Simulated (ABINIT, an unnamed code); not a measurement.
# Sr2GaSbO6 (I4/m): G0W0 with ABINIT, start to end

Aim: the G0W0 gap of Sr2GaSbO6 (I4/m) on LDA, step by step.

Main program and level: ABINIT 10.8.3; LDA and many-body steps on it, plane waves.

Report form: the programs' logs are mostly left out.

**1. The starting structure**

It takes space group I4/m (No. 87, tetragonal). Conventional cell: a = 5.595 Å, b = 5.595 Å, c = 8.106 Å, α = 90.00°, β = 90.00°, γ = 90.00°. Nearest to Sr lie 12 O at 2.61 to 3.07 Å. Nearest to Ga lie 6 O at 2.00 to 2.04 Å. Nearest to Sb lie 6 O at 2.01 Å. Nearest to O lie 1 Ga at 2.00 Å and 1 Sb at 2.01 Å and 4 Sr at 2.61 to 3.07 Å. O has 1 Sb at 2.01 Å and 1 Ga at 2.04 Å and 4 Sr at 2.80 Å nearest. Farther neighbours and most contacts between anions are not listed.

The cell and positions are those that the Materials Project relaxed with its own functionals (PBE, PBE+U or r2SCAN), kept fixed. Spin-orbit coupling is left out unless a step names it.

**2. Ground state**

This step: ABINIT 10.8.3; DFT, LDA, plane waves, norm-conserving pseudopotentials.

The ground-state density comes first.

run.abi

```
acell 3*1.0 Angstrom
rprim 
  -2.797294000000 2.797294000000 4.052986000000
  2.797294000000 -2.797294000000 4.052986000000
  2.797294000000 2.797294000000 -4.052986000000
ntypat 4
znucl 38 31 51 8
natom 10
typat 1 1 2 3 4 4 4 4 4 4
xred 
  0.750000000000 0.250000000000 0.500000000000
  0.250000000000 0.750000000000 0.500000000000
  0.000000000000 0.000000000000 0.000000000000
  0.500000000000 0.500000000000 0.000000000000
  0.791948000000 0.708613000000 0.500561000000
  0.291387000000 0.791948000000 0.083333333333
  0.708613000000 0.208052000000 0.916666666667
  0.208052000000 0.291387000000 0.499439000000
  0.747908000000 0.747908000000 0.000000000000
  0.252092000000 0.252092000000 0.000000000000
pp_dirpath "pseudos"
pseudos "Sr.upf, Ga.upf, Sb.upf, O.upf"
ecut 45
ngkpt 4 4 4
nshiftk 1
shiftk 0 0 0
kptopt 1
chksymbreak 0
nband 59
occopt 1
tolvrs 1e-08
nstep 60
prtwf 0
optforces 0
optstress 0
indata_prefix "in"
outdata_prefix "out"
tmpdata_prefix "tmp"
```

The run is started by

```bash
$ OMP_NUM_THREADS=1 mpirun -n 14 abinit run.abi > log
```

The job ended after 79 s (14 MPI ranks of Arm Neoverse V1, shared host; peak memory 2.2 GiB; 18 min of CPU time).

This step gave:

```
total energy               : -18199.3197 eV
gap                        : 1.186 eV
k of the valence top       : -0.25, 0.25, 0
k of the conduction bottom : 0, 0, 0
least direct gap           : 1.186 eV
```

The gap is indirect, with the least direct gap 0.001 eV higher.

**3. Bands along the symmetry lines**

Levels along a band path, at the cheap level, show where the edges lie and whether the meshes to come will hold them.

run.abi, as its differences from that of step 2:

```diff
@@ -23,14 +23,54 @@
 ecut 45
-ngkpt 4 4 4
-nshiftk 1
-shiftk 0 0 0
-kptopt 1
-chksymbreak 0
-nband 59
-occopt 1
-tolvrs 1e-08
-nstep 60
+iscf -2
+irdden 1
+kptopt 0
+nkpt 40
+kpt 
+  0.00000000 0.00000000 0.00000000
+  0.00000000 0.00000000 0.12500000
+  0.00000000 0.00000000 0.25000000
+  0.00000000 0.00000000 0.37500000
+  0.00000000 0.00000000 0.50000000
+  0.06250000 0.06250000 0.43750000
+  0.12500000 0.12500000 0.37500000
+  0.18750000 0.18750000 0.31250000
+  0.25000000 0.25000000 0.25000000
+  0.18750000 0.31250000 0.18750000
+  0.12500000 0.37500000 0.12500000
+  0.06250000 0.43750000 0.06250000
+  0.00000000 0.50000000 0.00000000
+  0.00000000 0.37500000 0.00000000
+  0.00000000 0.25000000 0.00000000
+  0.00000000 0.12500000 0.00000000
+  0.00000000 0.00000000 0.00000000
+  0.12500000 0.12500000 -0.12500000
+  0.25000000 0.25000000 -0.25000000
+  0.37500000 0.37500000 -0.37500000
+  0.50000000 0.50000000 -0.50000000
+  0.46727187 0.53272813 -0.46727187
+  0.43454373 0.56545627 -0.43454373
+  0.40181559 0.59818441 -0.40181559
+  0.36908746 0.63091254 -0.36908746
+  -0.36908746 0.36908746 0.36908746
+  -0.27681559 0.27681559 0.27681559
+  -0.18454373 0.18454373 0.18454373
+  -0.09227187 0.09227187 0.09227187
+  0.00000000 0.00000000 0.00000000
+  0.00000000 0.00000000 0.50000000
+  -0.05954373 0.05954373 0.50000000
+  -0.11908746 0.11908746 0.50000000
+  -0.17863119 0.17863119 0.50000000
+  -0.23817492 0.23817492 0.50000000
+  0.50000000 0.50000000 -0.23817492
+  0.50000000 0.50000000 -0.30363119
+  0.50000000 0.50000000 -0.36908746
+  0.50000000 0.50000000 -0.43454373
+  0.50000000 0.50000000 -0.50000000
+istwfk *1
+nband 57
+nbdbuf 2
+tolwfr 1e-08
+nstep 40
 prtwf 0
-optforces 0
-optstress 0
+prtvol 0
 indata_prefix "in"
```

The run is started by

```bash
$ OMP_NUM_THREADS=1 mpirun -n 16 abinit run.abi > log
```

The job ended after 2.3 min (16 MPI ranks; peak memory 2 GiB).

This step gave:

```yaml
gap: 1.184 eV
k_of_the_valence_top: 0, 0, 0.125
k_of_the_conduction_bottom: 0, 0, 0
least_direct_gap: 1.186 eV
```

The gap is 1.184 eV, −0.002 eV from the run before at this level.

Electronic bands along the path, in eV, zero at the top of the highest filled band:

```tsv
point	band 47	band 48	band 49	band 50	band 51	band 52	band 53	band 54
Γ	-0.60	-0.60	0.00	0.00	1.18	5.42	5.67	5.79
halfway	-0.77	-0.62	-0.58	0.00	2.56	6.24	6.48	6.52
X	-1.10	-1.07	-0.85	-0.02	4.28	7.10	7.15	7.37
halfway	-1.08	-0.90	-0.88	-0.15	4.39	6.36	7.29	7.76
P	-1.06	-0.91	-0.48	-0.48	4.53	5.91	7.57	7.57
halfway	-0.87	-0.83	-0.43	-0.40	4.12	5.27	7.32	7.39
N	-0.59	-0.56	-0.49	-0.39	3.74	4.76	7.07	7.18
halfway	-0.62	-0.52	-0.29	-0.18	2.24	5.72	6.03	6.50
Γ	-0.60	-0.60	0.00	0.00	1.18	5.42	5.67	5.79
halfway	-0.76	-0.49	-0.49	-0.30	2.69	6.08	6.36	6.52
M	-1.08	-0.82	-0.82	-0.04	4.46	6.85	6.94	7.09
halfway	-0.98	-0.89	-0.81	-0.09	4.51	6.62	6.92	7.03
S	-1.01	-0.76	-0.72	-0.21	4.54	5.90	7.15	7.19
jump to S0	-1.01	-0.76	-0.72	-0.21	4.54	5.90	7.15	7.19
halfway	-0.60	-0.51	-0.47	-0.16	2.60	5.98	6.46	6.52
Γ	-0.60	-0.60	0.00	0.00	1.18	5.42	5.67	5.79
jump to X	-1.10	-1.07	-0.85	-0.02	4.28	7.10	7.15	7.37
halfway	-1.08	-1.04	-0.81	-0.12	4.39	6.42	7.45	7.47
R	-1.02	-0.96	-0.48	-0.40	4.60	5.97	7.34	7.55
jump to G	-1.02	-0.96	-0.48	-0.40	4.60	5.97	7.34	7.55
halfway	-0.89	-0.87	-0.82	-0.16	4.55	6.40	6.99	7.15
M	-1.08	-0.82	-0.82	-0.04	4.46	6.85	6.94	7.09
```

**4. Empty states on the mesh, 2×2×2 mesh, 280 bands**

The sums over transitions need many empty states on a uniform mesh; this step solves for them.

run.abi

```
acell 3*1.0 Angstrom
rprim 
  -2.797294000000 2.797294000000 4.052986000000
  2.797294000000 -2.797294000000 4.052986000000
  2.797294000000 2.797294000000 -4.052986000000
ntypat 4
znucl 38 31 51 8
natom 10
typat 1 1 2 3 4 4 4 4 4 4
xred 
  0.750000000000 0.250000000000 0.500000000000
  0.250000000000 0.750000000000 0.500000000000
  0.000000000000 0.000000000000 0.000000000000
  0.500000000000 0.500000000000 0.000000000000
  0.791948000000 0.708613000000 0.500561000000
  0.291387000000 0.791948000000 0.083333333333
  0.708613000000 0.208052000000 0.916666666667
  0.208052000000 0.291387000000 0.499439000000
  0.747908000000 0.747908000000 0.000000000000
  0.252092000000 0.252092000000 0.000000000000
pp_dirpath "pseudos"
pseudos "Sr.upf, Ga.upf, Sb.upf, O.upf"
ecut 45
ngkpt 2 2 2
nshiftk 1
shiftk 0 0 0
kptopt 1
chksymbreak 0
iscf -2
irdden 1
istwfk *1
nband 280
nbdbuf 24
tolwfr 1e-09
nstep 60
prtvol 0
indata_prefix "in"
outdata_prefix "out"
tmpdata_prefix "tmp"
```

The run is started by

```bash
$ OMP_NUM_THREADS=4 mpirun -n 4 abinit run.abi > log
```

Run time: 1.9 min. Hardware: 4 MPI ranks; peak memory 0.67 GiB; 16 min of CPU time.

Numbers from this step:

- gap: 1.186 eV
- k of the valence top: 0, 0, 0
- k of the conduction bottom: 0, 0, 0
- least direct gap: 1.186 eV
- k points computed: 4
- lowest point of the top converged band, above the valence top: 71.7300 eV

On this mesh the gap is 1.186 eV.

**5. Screening, 2×2×2 mesh, 256 bands, screening to 176.9 eV**

The RPA dielectric matrix is built and inverted for each q.

This step: RPA screening on LDA, plane waves, norm-conserving pseudopotentials.

run.abi, as its differences from that of step 4:

```diff
@@ -28,10 +28,11 @@
 chksymbreak 0
-iscf -2
-irdden 1
 istwfk *1
-nband 280
-nbdbuf 24
-tolwfr 1e-09
-nstep 60
-prtvol 0
+occopt 1
+irdwfk 1
+optdriver 3
+nband 256
+ecuteps 6.5
+inclvkb 2
+awtr 1
+symchi 1
 indata_prefix "in"
```

The run is started by

```bash
$ OMP_NUM_THREADS=1 mpirun -n 16 abinit run.abi > log
```

It took 3.5 min on 16 MPI ranks; peak memory 27 GiB.

Numbers from this step:

```
ε∞ with local fields, on this mesh, along the program's q direction : 6.147
the same without local fields                                       : 6.718
plasma frequency                                                    : 32.97 eV
plane waves in the screening matrix                                 : 661
```

Local fields lower ε∞ by 9 %. On a Γ-centred mesh this coarse the value itself is usually too large, while a short band sum pulls it down.

**6. Self-energy, 2×2×2 mesh, 256 bands, screening to 176.9 eV**

The self-energy is evaluated for the states that the input lists, and the levels follow from it, in one-shot runs by the linearised quasiparticle equation.

This step: G0W0 on LDA, plane waves, norm-conserving pseudopotentials.

run.abi, as its differences from that of step 5:

```diff
@@ -31,8 +31,15 @@
 irdwfk 1
-optdriver 3
+optdriver 4
 nband 256
+gwcalctyp 0
+ecutsigx 45
+symsigma 1
+nkptgw 1
+kptgw 
+  0.0000000000 0.0000000000 0.0000000000
+bdgw 
+  49 52
 ecuteps 6.5
-inclvkb 2
-awtr 1
-symchi 1
+irdscr 1
+ppmodel 1
 indata_prefix "in"
```

Elapsed: 17 s, on 16 MPI ranks; peak memory 14 GiB.

Numbers from this step:

```
G0W0 gap on the points computed              : 2.748 eV
starting gap on the mesh                     : 1.186 eV
k of the valence top                         : 0, 0, 0
k of the conduction bottom                   : 0, 0, 0
Z at the valence top                         : 0.787
Z at the conduction bottom                   : 0.818
least direct G0W0 gap on the computed points : 2.748 eV
```

The gap on the mesh goes from 1.19 eV to 2.75 eV, a correction of +1.56 eV.

Limits: finite bands, cutoff and mesh; no spin-orbit coupling; coarse k mesh. v1 is the top filled band, c1 the lowest empty one. The levels before and after the correction (eV, zero at the valence-band top of each column):

```tsv
	conduction bottom	valence top
Kohn-Sham	1.19	0.00
G0W0	2.75	0.00
```

```tsv
	level	energy (eV)
Kohn-Sham	Γ v2-v1	0.000
Kohn-Sham	Γ c1	1.186
Kohn-Sham	Γ c2	5.423
G0W0	Γ v2-v1	0.000
G0W0	Γ c1	2.748
G0W0	Γ c2	7.034
```

**7. Where the time went**

Times are wall times on the hardware named with each run, good to a factor of about two.

```tsv
step	time	share	memory (GiB)
ground state	79 s	14 %	2.2
bands along the symmetry lines	2.3 min	25 %	2.0
empty states on the mesh	1.9 min	20 %	0.67
screening	3.5 min	38 %	27
self-energy	17 s	3 %	14
```

**8. Outcome**

| Property | Result |
| --- | --- |
| LDA gap | 1.18 eV, indirect (only 3 meV under the direct gap) |
| G0W0 gap on the mesh | 2.75 eV |
| GW settings | 2×2×2 mesh, 256 bands, screening to 176.9 eV, Godby-Needs plasmon pole |
| known limits | not at the basis limit; no spin-orbit coupling; coarse k mesh |

**Reading.** G0W0 moves the gap on the mesh from 1.19 eV to 2.75 eV (+1.56 eV), with Z of 0.79 and 0.82 at the edges. Local fields lower the RPA ε∞ on this mesh from 6.72 to 6.15; a Γ-centred mesh this coarse tends to raise both, most where the direct gap is narrow, while a short band sum lowers them. Only 1 of the mesh's irreducible points was corrected, so a valley elsewhere could overtake. The dearest step here is «screening». Bands and cutoff are finite, so the gap is not at the basis limit. The miss can reach some tenths of an eV and take either sign; the mesh is an error of its own. In the G0W0 run levels were corrected at 1 k point alone, so a gap called «on the mesh» is the least over those, and an edge elsewhere would be missed. The 2×2×2 mesh is coarse for this cell, which bears on the long-range parts of exchange and screening. The many-body steps are scalar-relativistic: spin-orbit coupling is not in them.

[Paths, hosts, dates, memory and timing lines, banners, echoed tables and standing remarks are left out of the program output.]

[Logs are printed without paths, hosts, clocks, repeated set-up lines and the standing remarks that a program may print on its own settings, such as how far it seeks lower states.]

[Runs of the session that timed out or met a known fault of the program may be left out.]

[Hosts, paths, dates, database ids (printed as entryN), source tags and the programs' standing remarks are cut or masked in the printed files.]

[G0W0 gaps are taken among the corrected bands and points alone; a level outside them can change the order at an edge.]

[Where the unnamed code stands beside ABINIT at settings called matched, ABINIT's density can come from a denser mesh and the files from another edition; pairs whose starting gaps differed by over 0.03 eV were left out, so agreement reads better than it is.]
